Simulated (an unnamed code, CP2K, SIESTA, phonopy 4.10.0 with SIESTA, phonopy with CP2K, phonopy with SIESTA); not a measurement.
# ZrO2 (P4_2/nmc): zone-centre modes from displaced atoms, part 4 of 4

Wanted: relaxed cell and Γ modes of ZrO2 (P4_2/nmc), from more than one program.

unnamed code; DFT LDA, scalar-relativistic, plane waves, PAW (first level; the others are named where they enter).

So far, highest optical zone-centre mode (no LO-TO term) (cm⁻¹): step 5 (linear response in the unnamed code, LDA) 661; step 9 (force constants by phonopy, CP2K LDA DZVP-MOLOPT-SR-GTH) 665.

## (13) From forces to phonons, SIESTA LDA SZP

Level of this step: DFT LDA, numerical atomic orbitals (SZP), PseudoDojo norm-conserving pseudopotentials converted to PSML (phonopy 4.10.0 with SIESTA).

File phonons.py:

```python
import numpy as np
import phonopy

ph = phonopy.load('phonopy_disp.yaml', produce_fc=False, is_nac=False)
f = np.load('forces.npy')
ph.forces = f - f.mean(axis=1, keepdims=True)
ph.produce_force_constants()
ph.symmetrize_force_constants()
ph.run_qpoints([[0, 0, 0]])
print('THz', np.round(ph.qpoints.frequencies[0], 3))
ph.set_irreps([0, 0, 0], degeneracy_tolerance=0.05)
ph.show_irreps()
```

Run with:

```bash
$ python phonons.py
```

Output:

```text
THz [-0.    -0.    -0.     4.172  4.172  6.078  6.078  7.193 10.458 10.461
 13.405 13.405 14.923 14.923 18.259 20.161 20.161 20.381]

-------------------------------
  Irreducible representations
-------------------------------
q-point: [0. 0. 0.]
Point group: 4/mmm
Point group at q-point: 4/mmm

Original rotation matrices:

     1         2         3         4         5         6
 --------  --------  --------  --------  --------  --------
  1  0  0   0 -1  0  -1  0  0   0  1  0   1  0  0   0 -1  0
  0  1  0   1  0  0   0 -1  0  -1  0  0   0 -1  0  -1  0  0
  0  0  1   0  0  1   0  0  1   0  0  1   0  0 -1   0  0 -1

     7         8         9        10        11        12
 --------  --------  --------  --------  --------  --------
 -1  0  0   0  1  0  -1  0  0   0  1  0   1  0  0   0 -1  0
  0  1  0   1  0  0   0 -1  0  -1  0  0   0  1  0   1  0  0
  0  0 -1   0  0 -1   0  0 -1   0  0 -1   0  0 -1   0  0 -1

    13        14        15        16
 --------  --------  --------  --------
 -1  0  0   0  1  0   1  0  0   0 -1  0
  0  1  0   1  0  0   0 -1  0  -1  0  0
  0  0  1   0  0  1   0  0  1   0  0  1

Transformation matrix:

 1.000  0.000  0.000
 0.000  1.000  0.000
 0.000  0.000  1.000

Rotation matrices after transformation matrix:

     E        C4        C2        C4        C2'      C2''
 --------  --------  --------  --------  --------  --------
  1  0  0   0 -1  0  -1  0  0   0  1  0   1  0  0   0 -1  0
  0  1  0   1  0  0   0 -1  0  -1  0  0   0 -1  0  -1  0  0
  0  0  1   0  0  1   0  0  1   0  0  1   0  0 -1   0  0 -1

    C2'      C2''        i        S4        sgh       S4
 --------  --------  --------  --------  --------  --------
 -1  0  0   0  1  0  -1  0  0   0  1  0   1  0  0   0 -1  0
  0  1  0   1  0  0   0 -1  0  -1  0  0   0  1  0   1  0  0
  0  0 -1   0  0 -1   0  0 -1   0  0 -1   0  0 -1   0  0 -1

    sgv       sgd       sgv       sgd
 --------  --------  --------  --------
 -1  0  0   0  1  0   1  0  0   0 -1  0
  0  1  0   1  0  0   0 -1  0  -1  0  0
  0  0  1   0  0  1   0  0  1   0  0  1

Character table:

  1 (  -0.000): Not found. Try adjusting tolerance value in IRREPS.
    ( 3,   0.0) ( 1,   0.0) ( 1, 180.0) ( 1,   0.0) ( 1, 180.0) ( 1, 180.0)
    ( 1, 180.0) ( 1, 180.0) ( 3, 180.0) ( 1, 180.0) ( 1,   0.0) ( 1, 180.0)
    ( 1,   0.0) ( 1,   0.0) ( 1,   0.0) ( 1,   0.0)

  4 (   4.172): Eg
    ( 2,   0.0) ( 0,   0.0) ( 2, 180.0) ( 0,   0.0) ( 0,   0.0) ( 0,   0.0)
    ( 0,   0.0) ( 0,   0.0) ( 2,   0.0) ( 0,   0.0) ( 2, 180.0) ( 0,   0.0)
    ( 0,   0.0) ( 0,   0.0) ( 0,   0.0) ( 0,   0.0)

  6 (   6.078): Eu
    ( 2,   0.0) ( 0,   0.0) ( 2, 180.0) ( 0,   0.0) ( 0,   0.0) ( 0,   0.0)
    ( 0,   0.0) ( 0,   0.0) ( 2, 180.0) ( 0,   0.0) ( 2,   0.0) ( 0,   0.0)
    ( 0,   0.0) ( 0,   0.0) ( 0,   0.0) ( 0,   0.0)

  8 (   7.193): A1g
    ( 1,   0.0) ( 1,   0.0) ( 1,   0.0) ( 1,   0.0) ( 1,   0.0) ( 1,   0.0)
    ( 1,   0.0) ( 1,   0.0) ( 1,   0.0) ( 1,   0.0) ( 1,   0.0) ( 1,   0.0)
    ( 1,   0.0) ( 1,   0.0) ( 1,   0.0) ( 1,   0.0)

  9 (  10.458): Not found. Try adjusting tolerance value in IRREPS.
    ( 2,   0.0) ( 0,   0.0) ( 2,   0.0) ( 0,   0.0) ( 0,   0.0) ( 2, 180.0)
    ( 0,   0.0) ( 2, 180.0) ( 0,   0.0) ( 2, 180.0) ( 0,   0.0) ( 2, 180.0)
    ( 2,   0.0) ( 0,   0.0) ( 2,   0.0) ( 0,   0.0)

 11 (  13.405): Eu
    ( 2,   0.0) ( 0,   0.0) ( 2, 180.0) ( 0,   0.0) ( 0,   0.0) ( 0,   0.0)
    ( 0,   0.0) ( 0,   0.0) ( 2, 180.0) ( 0,   0.0) ( 2,   0.0) ( 0,   0.0)
    ( 0,   0.0) ( 0,   0.0) ( 0,   0.0) ( 0,   0.0)

 13 (  14.923): Eg
    ( 2,   0.0) ( 0,   0.0) ( 2, 180.0) ( 0,   0.0) ( 0,   0.0) ( 0,   0.0)
    ( 0,   0.0) ( 0,   0.0) ( 2,   0.0) ( 0,   0.0) ( 2, 180.0) ( 0,   0.0)
    ( 0,   0.0) ( 0,   0.0) ( 0,   0.0) ( 0,   0.0)

 15 (  18.259): B1g
    ( 1,   0.0) ( 1, 180.0) ( 1,   0.0) ( 1, 180.0) ( 1,   0.0) ( 1, 180.0)
    ( 1,   0.0) ( 1, 180.0) ( 1,   0.0) ( 1, 180.0) ( 1,   0.0) ( 1, 180.0)
    ( 1,   0.0) ( 1, 180.0) ( 1,   0.0) ( 1, 180.0)

 16 (  20.161): Eg
    ( 2,   0.0) ( 0,   0.0) ( 2, 180.0) ( 0,   0.0) ( 0,   0.0) ( 0,   0.0)
    ( 0,   0.0) ( 0,   0.0) ( 2,   0.0) ( 0,   0.0) ( 2, 180.0) ( 0,   0.0)
    ( 0,   0.0) ( 0,   0.0) ( 0,   0.0) ( 0,   0.0)

 18 (  20.381): B2u
    ( 1,   0.0) ( 1, 180.0) ( 1,   0.0) ( 1, 180.0) ( 1, 180.0) ( 1,   0.0)
    ( 1, 180.0) ( 1,   0.0) ( 1, 180.0) ( 1,   0.0) ( 1, 180.0) ( 1,   0.0)
    ( 1,   0.0) ( 1, 180.0) ( 1,   0.0) ( 1, 180.0)
```

Worked out from the results:

```
highest optical zone-centre mode (no LO-TO term) : 679.8 cm⁻¹
lowest optical zone-centre mode                  : 139.2 cm⁻¹
```

No LO-TO term; unit eigenvectors of the mass-weighted matrix. Modes at Γ, with each element's share of the kinetic energy:

| mode | frequency (cm⁻¹) | Zr % | O % |
| --- | --- | --- | --- |
| 1 | 0.0 | 74 | 26 |
| 2 | 0.0 | 74 | 26 |
| 3 | 0.0 | 74 | 26 |
| 4 | 139.1 | 98 | 2 |
| 5 | 139.1 | 98 | 2 |
| 6 | 202.7 | 16 | 84 |
| 7 | 202.7 | 16 | 84 |
| 8 | 239.9 | 0 | 100 |
| 9 | 348.8 | 26 | 74 |
| 10 | 348.9 | 95 | 5 |
| 11 | 447.1 | 10 | 90 |
| 12 | 447.1 | 10 | 90 |
| 13 | 497.8 | 0 | 100 |
| 14 | 497.8 | 0 | 100 |
| 15 | 609.1 | 5 | 95 |
| 16 | 672.5 | 2 | 98 |
| 17 | 672.5 | 2 | 98 |
| 18 | 679.8 | 0 | 100 |

The highest optical mode goes from 661 cm⁻¹ in the first level to 680 cm⁻¹ in the same cell.

## (14) Side by side: unnamed-code LDA and SIESTA LDA SZP

Modes are paired by rank here, not by symmetry.

The SIESTA run has an energy shift of 0.02 Ry.

Worked out from the results:

```
root-mean-square difference : 29.22 cm⁻¹
largest difference          : 58.04 cm⁻¹
```

The 12 of 15 modes that differ most. Frequencies side by side:

| q (reciprocal lattice) | mode | unnamed-code LDA (cm⁻¹) | SIESTA LDA SZP (cm⁻¹) |
| --- | --- | --- | --- |
| 0 0 0 | 6 | 144.7 | 202.8 |
| 0 0 0 | 7 | 144.7 | 202.8 |
| 0 0 0 | 8 | 266.3 | 239.9 |
| 0 0 0 | 9 | 322.1 | 348.8 |
| 0 0 0 | 10 | 333.7 | 348.9 |
| 0 0 0 | 11 | 440.9 | 447.1 |
| 0 0 0 | 13 | 461.7 | 497.8 |
| 0 0 0 | 14 | 461.7 | 497.8 |
| 0 0 0 | 15 | 598.3 | 609.1 |
| 0 0 0 | 16 | 647.6 | 672.5 |
| 0 0 0 | 17 | 647.6 | 672.5 |
| 0 0 0 | 18 | 660.9 | 679.8 |

The largest difference on the solved modes is 58.0 cm⁻¹, 8.8 % of the first level's highest frequency, between 145 and 203 cm⁻¹ as paired by rank.

## (15) All levels side by side

Results are set side by side.

Optical modes at the zone centre, no LO-TO term. Levels:

| level | volume (Å³/atom) | highest (cm⁻¹) | median (cm⁻¹) | lowest optical (cm⁻¹) | imaginary modes | CPU time (s) |
| --- | --- | --- | --- | --- | --- | --- |
| unnamed-code LDA | 10.78 | 660.9 | 440.9 | 142.8 | 0 | 97 |
| CP2K LDA DZVP-MOLOPT-SR-GTH 1200 | 10.78 | 665.2 | 442 | 143.1 | 0 | – |
| SIESTA LDA SZP | 10.78 | 679.8 | 447.1 | 139.2 | 0 | – |

The highest mode spans 660.9 to 679.8 cm⁻¹ over the rows.

## (16) What came out

- space group after relaxation: P4_2/nmc
- volume per atom: 10.8 Å³
- gap on the k-mesh: 3.98 eV
- highest and lowest optical mode, unnamed-code LDA: 661 and 143 cm⁻¹
- highest and lowest optical mode, CP2K LDA DZVP-MOLOPT-SR-GTH 1200: 665 and 143 cm⁻¹
- highest and lowest optical mode, SIESTA LDA SZP: 680 and 139 cm⁻¹
- highest optical zone-centre mode (no LO-TO term) (first level): 660.9 cm⁻¹

With unnamed-code LDA the optical modes of ZrO2 at the zone centre run from 143 to 661 cm⁻¹, so it is stable at Γ. Without the LO-TO term the highest polar mode is the transverse one. In the first level's cell, CP2K LDA DZVP-MOLOPT-SR-GTH 1200 misses unnamed-code LDA by 0.66 %, and SIESTA LDA SZP, the farthest, misses it by 4.4 % of its highest frequency (root mean square). CP2K LDA DZVP-MOLOPT-SR-GTH 1200 and SIESTA LDA SZP stand 3.9 % apart by the same measure. Where modes are paired by rank, a crossing of modes can hide larger changes than these shares show. No phonons were obtained from SIESTA LDA TZP. No row of the table has an imaginary mode at the zone centre; other wavevectors were not solved. No LO-TO term was added to the displaced-cell results, so polar modes near Γ lack their splitting. These are harmonic frequencies at zero temperature: anharmonic shifts and linewidths and thermal expansion are left out.

Wall times in the study that this comes from, which may hold more runs than are used here (LDA, ZrO2, 6 atoms, k-mesh 6×6×4), all on 4 threads of Intel Xeon Platinum 8488C (Sapphire Rapids), shared host:

| program | run | cutoff | basis | supercell | runs | wall time |
| --- | --- | --- | --- | --- | --- | --- |
| unnamed code | SCF | 420 eV | – | – | 1 | 1.7 s |
| unnamed code | cell relaxation | 420 eV | – | – | 2 | 2.1 to 6.4 s each |
| unnamed code | DFPT phonons | 420 eV | – | – | 1 | 27 s |

[Host names and launcher messages were left out of these logs when they were recorded.]

[Logs are printed without paths, hosts, clocks, repeated set-up lines and the standing remarks that a program may print on its own settings, such as how far it seeks lower states.]

[Hosts, paths, dates, database ids (printed as entryN), source tags and the programs' standing remarks are cut or masked in the printed files.]
